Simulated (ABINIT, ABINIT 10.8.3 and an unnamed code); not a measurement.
## KBr (Fm-3m): one GW calculation in two programs

At matched settings, how closely do two programs agree for KBr (Fm-3m)?

Main program and level: ABINIT 10.8.3 and the unnamed code; PBE and many-body steps on it, plane waves.

## Step 1: Set-up

Symmetry: Fm-3m, No. 225, cubic system. The conventional cell has a = 6.600 Å, b = 6.600 Å, c = 6.600 Å, α = 90.00°, β = 90.00°, γ = 90.00°. Nearest to K lie 6 Br at 3.30 Å. Br has 6 K at 3.30 Å nearest. Farther neighbours and most contacts between anions are not listed.

The cell and positions come from the Crystallography Open Database and are kept as given unless a step says otherwise.

## Step 2: Empty states on the mesh, 4×4×4 mesh, 1321 bands

This step: ABINIT 10.8.3; DFT, PBE, plane waves, norm-conserving pseudopotentials.

The sums over transitions need many empty states on a uniform mesh; this step solves for them.

The input, run.abi:

```
acell 3*1.0 Angstrom
rprim 
  0.000000000000 3.300000000000 3.300000000000
  3.300000000000 0.000000000000 3.300000000000
  3.300000000000 3.300000000000 0.000000000000
ntypat 2
znucl 19 35
natom 2
typat 1 2
xred 
  0.000000000000 0.000000000000 0.000000000000
  0.500000000000 0.500000000000 0.500000000000
pp_dirpath "pseudos"
pseudos "K.upf, Br.upf"
ecut 33
ngkpt 4 4 4
nshiftk 1
shiftk 0 0 0
kptopt 1
chksymbreak 0
irdden 1
istwfk *1
nband 1321
prtvol 0
optdriver 6
gwr_task "HDIAGO"
paral_kgb 0
occopt 1
indata_prefix "in"
outdata_prefix "out"
tmpdata_prefix "tmp"
```

Started as:

```
$ OMP_NUM_THREADS=1 mpirun -n 4 abinit run.abi > log
```

What it wrote:

```text
.Version 10.8.3 of ABINIT. v10.8.2 released Aug 2026.

 Symmetries : space group Fm -3 m (#225); Bravais cF (face-center cubic)
[... echo of the input left out ...]
== DATASET  1 ==================================================================
-   mpi_nproc: 4, omp_nthreads: 1 (-1 if OMP is not activated)

--- !DatasetInfo
iteration_state: {dtset: 1, }
dimensions: {natom: 2, nkpt: 8, mband: 1321, nsppol: 1, nspinor: 1, nspden: 1, mpw: 4477, }
cutoff_energies: {ecut:  33.0, pawecutdg:  -1.0, }
[...]
Direct band gap semiconductor
 Fundamental gap:     4.436 (eV)
   VBM:    -0.010 (eV) at k: [ 0.0000E+00,  0.0000E+00,  0.0000E+00]
   CBM:     4.426 (eV) at k: [ 0.0000E+00,  0.0000E+00,  0.0000E+00]
 Direct gap:         4.436 (eV) at k: [ 0.0000E+00,  0.0000E+00,  0.0000E+00]

== END DATASET(S) ==============================================================
================================================================================

 -outvars: echo values of variables after computation  --------
           etotal      0.0000000000E+00
            nband        1321
             nkpt           8
          spgroup         225
 [... the other variables as echoed above ...]

 Calculation completed.
```

Wall time 2.4 min (4 MPI ranks of Arm Neoverse V2, shared host); peak memory 4.7 GiB; 9.7 min of CPU time.

This step gave:

```
gap                                                           : 4.436 eV
k of the valence top                                          : 0, 0, 0
k of the conduction bottom                                    : 0, 0, 0
least direct gap                                              : 4.436 eV
k points computed                                             : 8
lowest point of the top converged band, above the valence top : 391.2522 eV
```

On this mesh the gap is 4.436 eV.

The density comes from a self-consistent run that is not shown.

## Step 3: Screening, 4×4×4 mesh, 540 bands, screening to 283 eV

The RPA dielectric matrix is built and inverted for each q.

This step: RPA screening on PBE, plane waves, norm-conserving pseudopotentials.

Edit run.abi of step 2 so:

```diff
@@ -20,10 +20,11 @@
 chksymbreak 0
-irdden 1
 istwfk *1
-nband 1321
-prtvol 0
-optdriver 6
-gwr_task "HDIAGO"
-paral_kgb 0
 occopt 1
+irdwfk 1
+optdriver 3
+nband 540
+ecuteps 10.4
+inclvkb 2
+awtr 1
+symchi 1
 indata_prefix "in"
```

What it wrote:

```text
.Version 10.8.3 of ABINIT. v10.8.2 released Aug 2026.

 Symmetries : space group Fm -3 m (#225); Bravais cF (face-center cubic)
[... echo of the input left out ...]
== DATASET  1 ==================================================================
-   mpi_nproc: 4, omp_nthreads: 1 (-1 if OMP is not activated)

--- !DatasetInfo
iteration_state: {dtset: 1, }
dimensions: {natom: 2, nkpt: 8, mband: 540, nsppol: 1, nspinor: 1, nspden: 1, mpw: 4477, }
cutoff_energies: {ecut:  33.0, pawecutdg:  -1.0, }
electrons: {nelect:   1.60000000E+01, charge:   0.00000000E+00, occopt:   1.00000000E+00, tsmear:   1.00000000E-02, }

 SCREENING: Calculation of the susceptibility and dielectric matrices

 Based on a program developped by R.W. Godby, V. Olevano, G. Onida, and L. Reining.
 Incorporated in ABINIT by V. Olevano, G.-M. Rignanese, and M. Torrent.
.Using double precision arithmetic ; gwpc =  8

[... cell and pseudopotentials left out ...]
--------------------------------------------------------------------------------

 ==== K-mesh for the wavefunctions ====
 Number of points in the irreducible wedge :     8
[... list of points left out ...]
 Together with 48 symmetry operations and time-reversal symmetry
 yields    64 points in the full Brillouin Zone.

 ==== Q-mesh for the screening function ====
 Number of points in the irreducible wedge :     8
[... list of points left out ...]
 Together with 48 symmetry operations and time-reversal symmetry
 yields    64 points in the full Brillouin Zone.

 setmesh: FFT mesh size selected  =    36x   36x   36
          total number of points  =        46656

 vcoul_init : cutoff-mode = AUXILIARY_FUNCTION
 q-points for optical limit:   1
     1)      0.000010    0.000020    0.000030

- screening: taking advantage of time-reversal symmetry
- Maximum band index for partially occupied states nbvw = 8
- Remaining bands to be divided among processors   nbcw = 532
- Number of bands treated by each node ~133

 Number of electrons calculated from density =   16.0000; Expected =   16.0000
 average of density, n =  0.032988
 r_s =    1.9343
 omega_plasma =   17.5199 [eV]

 calculating chi0 at frequencies [eV] :
  1    0.000000E+00    0.000000E+00
  2    0.000000E+00    1.751989E+01

--------------------------------------------------------------------------------
  q-point number  1        q = ( 0.000000, 0.000000, 0.000000) [r.l.u.]
--------------------------------------------------------------------------------
[... chi0 elements left out ...]
 For q-point:  0.000010 0.000020 0.000030
  dielectric constant =   2.3738
  dielectric constant without local fields =   2.8543

  Average fulfillment of the sum rule on Im[epsilon] for q-point    1 :     92.56  [%]
[... wings left out ...]
  q-point number  2        q = ( 0.250000, 0.000000, 0.000000) [r.l.u.]
--------------------------------------------------------------------------------
[... chi0 elements left out ...]
  Average fulfillment of the sum rule on Im[epsilon] for q-point    2 :     94.07  [%]

 [... 6 further q-points ...]
```

Run time: 7.5 min. Hardware: 4 MPI ranks; peak memory 4.1 GiB; 30 min of CPU time.

This step gave:

```yaml
eps_infinity_with_local_fields_on_this_mesh_along_the_program_s_q_direction: 2.374
the_same_without_local_fields: 2.854
plasma_frequency: 17.52 eV
plane_waves_in_the_screening_matrix: 749
```

Local fields lower ε∞ by 17 %.

## Step 4: ABINIT, norm-conserving, Godby-Needs plasmon pole

The self-energy is evaluated for the states that the input lists, and the levels follow from it, in one-shot runs by the linearised quasiparticle equation.

This step: G0W0 on PBE, plane waves, norm-conserving pseudopotentials.

Edit run.abi of step 3 so:

```diff
@@ -23,8 +23,15 @@
 irdwfk 1
-optdriver 3
+optdriver 4
 nband 540
+gwcalctyp 0
+ecutsigx 33
+symsigma 1
+nkptgw 1
+kptgw 
+  0.0000000000 0.0000000000 0.0000000000
+bdgw 
+  6 12
 ecuteps 10.4
-inclvkb 2
-awtr 1
-symchi 1
+irdscr 1
+ppmodel 1
 indata_prefix "in"
```

What it wrote:

```text
.Version 10.8.3 of ABINIT. v10.8.2 released Aug 2026.

 Symmetries : space group Fm -3 m (#225); Bravais cF (face-center cubic)
[... echo of the input left out ...]
== DATASET  1 ==================================================================
-   mpi_nproc: 4, omp_nthreads: 1 (-1 if OMP is not activated)

--- !DatasetInfo
iteration_state: {dtset: 1, }
dimensions: {natom: 2, nkpt: 8, mband: 540, nsppol: 1, nspinor: 1, nspden: 1, mpw: 4477, }
cutoff_energies: {ecut:  33.0, pawecutdg:  -1.0, }
electrons: {nelect:   1.60000000E+01, charge:   0.00000000E+00, occopt:   1.00000000E+00, tsmear:   1.00000000E-02, }

 SIGMA: Calculation of the GW corrections

 Based on a program developped by R.W. Godby, V. Olevano, G. Onida, and L. Reining.
 Incorporated in ABINIT by V. Olevano, G.-M. Rignanese, and M. Torrent.
.Using double precision arithmetic ; gwpc =  8

[... cell and pseudopotentials left out ...]
--------------------------------------------------------------------------------

 ==== K-mesh for the wavefunctions ====
 Number of points in the irreducible wedge :     8
[... list of points left out ...]
 Together with 48 symmetry operations and time-reversal symmetry
 yields    64 points in the full Brillouin Zone.

 ==== Q-mesh for screening function ====
 Number of points in the irreducible wedge :     8
[... list of points left out ...]
 Together with 48 symmetry operations and time-reversal symmetry
 yields    64 points in the full Brillouin Zone.

 vcoul_init : cutoff-mode = AUXILIARY_FUNCTION
 q-points for optical limit:   1
     1)      0.000010    0.000020    0.000030
 setmesh: FFT mesh size selected  =    45x   45x   45
          total number of points  =        91125

 Number of electrons calculated from density =   16.0000; Expected =   16.0000
 average of density, n =  0.032988
 r_s =    1.9343
 omega_plasma =   17.5199 [eV]

 === KS Band Gaps ===
  >>>> For spin  1
   Minimum direct gap =   4.4359 [eV], located at k-point      :   0.0000  0.0000  0.0000
   Fundamental gap    =   4.4359 [eV], Top of valence bands at :   0.0000  0.0000  0.0000
                                       Bottom of conduction at :   0.0000  0.0000  0.0000
 SIGMA fundamental parameters:
 PLASMON POLE MODEL  1
 number of plane-waves for SigmaX                 4477
 number of plane-waves for SigmaC and W            749
 number of plane-waves for wavefunctions          4477
 number of bands                                   540
 number of independent spin polarizations            1
 number of spinorial components                      1
 number of k-points in IBZ                           8
 number of q-points in IBZ                           8
 number of symmetry operations                      48
 number of k-points in BZ                           64
 number of q-points in BZ                           64
 number of frequencies for dSigma/dE                 9
 frequency step for dSigma/dE [eV]                0.25
 number of omega for Sigma on real axis              0
 max omega for Sigma on real axis  [eV]           0.00
 zcut for avoiding poles [eV]                     0.10

 EPSILON^-1 parameters (SCR file):
 dimension of the eps^-1 matrix on file            749
 dimension of the eps^-1 matrix used               749
 number of plane-waves for wavefunctions          4477
 number of bands                                   540
 number of q-points in IBZ                           8
 number of frequencies                               2
 number of real frequencies                          1
 number of imag frequencies                          1

 matrix elements of self-energy operator (all in [eV])

 Perturbative Calculation

--- !SelfEnergy_ee
iteration_state: {dtset: 1, }
kpoint     : [   0.000,    0.000,    0.000, ]
spin       : 1
KS_gap     :    4.436
QP_gap     :    7.015
Delta_QP_KS:    2.579
data: !SigmaeeData |
     Band     E0 <VxcDFT>   SigX SigC(E0)      Z dSigC/dE  Sig(E)    E-E0       E
        6  -0.010 -12.760 -16.565   1.323   0.813  -0.230 -14.778  -2.018  -2.027
        7  -0.010 -12.760 -16.565   1.323   0.813  -0.230 -14.778  -2.018  -2.027
        8  -0.010 -12.760 -16.565   1.323   0.813  -0.230 -14.778  -2.018  -2.027
        9   4.426  -6.661  -3.089  -2.922   0.864  -0.157  -6.099   0.561   4.987
       10   7.598  -8.409  -3.762  -3.154   0.858  -0.165  -7.128   1.281   8.880
       11   7.598  -8.409  -3.762  -3.154   0.858  -0.165  -7.128   1.281   8.880
       12   7.598  -8.409  -3.762  -3.154   0.858  -0.165  -7.128   1.281   8.880

== END DATASET(S) ==============================================================
================================================================================

 -outvars: echo values of variables after computation  --------
           etotal      0.0000000000E+00
            nband         540
             nkpt           8
          spgroup         225
 [... the other variables as echoed above ...]

 Calculation completed.
```

Run time: 2.9 min. Hardware: 4 MPI ranks; peak memory 4.9 GiB; 12 min of CPU time.

This step gave:

| Property | Result |
| --- | --- |
| G0W0 gap on the points computed | 7.014 eV |
| starting gap on the mesh | 4.436 eV |
| k of the valence top | 0, 0, 0 |
| k of the conduction bottom | 0, 0, 0 |
| Z at the valence top | 0.813 |
| Z at the conduction bottom | 0.864 |
| least direct G0W0 gap on the computed points | 7.014 eV |

The gap on the mesh goes from 4.44 eV to 7.01 eV, a correction of +2.58 eV.

## Step 5: Screening, 4×4×4 mesh, 540 bands, screening to 283 eV

This step: RPA screening on PBE, plane waves, norm-conserving pseudopotentials.

Edit run.abi of step 4 so:

```diff
@@ -23,15 +23,14 @@
 irdwfk 1
-optdriver 4
+optdriver 3
 nband 540
-gwcalctyp 0
-ecutsigx 33
-symsigma 1
-nkptgw 1
-kptgw 
-  0.0000000000 0.0000000000 0.0000000000
-bdgw 
-  6 12
 ecuteps 10.4
-irdscr 1
-ppmodel 1
+inclvkb 2
+awtr 1
+symchi 1
+gwcalctyp 2
+nfreqre 16
+freqremax 40 eV
+nfreqim 8
+spmeth 1
+nomegasf 120
 indata_prefix "in"
```

What it wrote:

```text
.Version 10.8.3 of ABINIT. v10.8.2 released Aug 2026.

 Symmetries : space group Fm -3 m (#225); Bravais cF (face-center cubic)
[... echo of the input left out ...]
== DATASET  1 ==================================================================
-   mpi_nproc: 4, omp_nthreads: 1 (-1 if OMP is not activated)

--- !DatasetInfo
iteration_state: {dtset: 1, }
dimensions: {natom: 2, nkpt: 8, mband: 540, nsppol: 1, nspinor: 1, nspden: 1, mpw: 4477, }
cutoff_energies: {ecut:  33.0, pawecutdg:  -1.0, }
electrons: {nelect:   1.60000000E+01, charge:   0.00000000E+00, occopt:   1.00000000E+00, tsmear:   1.00000000E-02, }

 SCREENING: Calculation of the susceptibility and dielectric matrices

 Based on a program developped by R.W. Godby, V. Olevano, G. Onida, and L. Reining.
 Incorporated in ABINIT by V. Olevano, G.-M. Rignanese, and M. Torrent.
.Using double precision arithmetic ; gwpc =  8

[... cell and pseudopotentials left out ...]
--------------------------------------------------------------------------------

 ==== K-mesh for the wavefunctions ====
 Number of points in the irreducible wedge :     8
[... list of points left out ...]
 Together with 48 symmetry operations and time-reversal symmetry
 yields    64 points in the full Brillouin Zone.

 ==== Q-mesh for the screening function ====
 Number of points in the irreducible wedge :     8
[... list of points left out ...]
 Together with 48 symmetry operations and time-reversal symmetry
 yields    64 points in the full Brillouin Zone.

 setmesh: FFT mesh size selected  =    36x   36x   36
          total number of points  =        46656

 vcoul_init : cutoff-mode = AUXILIARY_FUNCTION
 q-points for optical limit:   1
     1)      0.000010    0.000020    0.000030

- screening: taking advantage of time-reversal symmetry
- Maximum band index for partially occupied states nbvw = 8
- Remaining bands to be divided among processors   nbcw = 532
- Number of bands treated by each node ~133

 Number of electrons calculated from density =   16.0000; Expected =   16.0000
 average of density, n =  0.032988
 r_s =    1.9343
 omega_plasma =   17.5199 [eV]

 calculating chi0 at frequencies [eV] :
  1    0.000000E+00    0.000000E+00
  2    2.666667E+00    0.000000E+00
  3    5.333333E+00    0.000000E+00
[...]
23    0.000000E+00    4.462011E+01
 24    0.000000E+00    6.282560E+01

--------------------------------------------------------------------------------
  q-point number  1        q = ( 0.000000, 0.000000, 0.000000) [r.l.u.]
--------------------------------------------------------------------------------
[... chi0 elements left out ...]
  [... further frequencies ...]

 No. of calculated frequencies >  15, stop printing
 For q-point:  0.000010 0.000020 0.000030
  dielectric constant =   2.4034
  dielectric constant without local fields =   2.8962

  Average fulfillment of the sum rule on Im[epsilon] for q-point    1 :     92.57  [%]
[... wings left out ...]
  q-point number  2        q = ( 0.250000, 0.000000, 0.000000) [r.l.u.]
--------------------------------------------------------------------------------
[... chi0 elements left out ...]
  [... further frequencies ...]

 No. of calculated frequencies >  15, stop printing
  Average fulfillment of the sum rule on Im[epsilon] for q-point    2 :     94.07  [%]

 [... 6 further q-points ...]
```

The job ended after 22 min (4 MPI ranks; peak memory 6.3 GiB).

Numbers from this step:

- ε∞ with local fields, on this mesh, along the program's q direction: 2.403
- the same without local fields: 2.896
- plasma frequency: 17.52 eV
- plane waves in the screening matrix: 749

[end of part 1 of 2]

[Paths, hosts, dates, memory and timing lines, banners, echoed tables and standing remarks are left out of the program output.]

[Logs are printed without paths, hosts, clocks, repeated set-up lines and the standing remarks that a program may print on its own settings, such as how far it seeks lower states.]

[Runs of the session that timed out or met a known fault of the program may be left out.]

[Hosts, paths, dates, database ids (printed as entryN), source tags and the programs' standing remarks are cut or masked in the printed files.]

[G0W0 gaps are taken among the corrected bands and points alone; a level outside them can change the order at an edge.]

[Where the unnamed code stands beside ABINIT at settings called matched, ABINIT's density can come from a denser mesh and the files from another edition; pairs whose starting gaps differed by over 0.03 eV were left out, so agreement reads better than it is.]
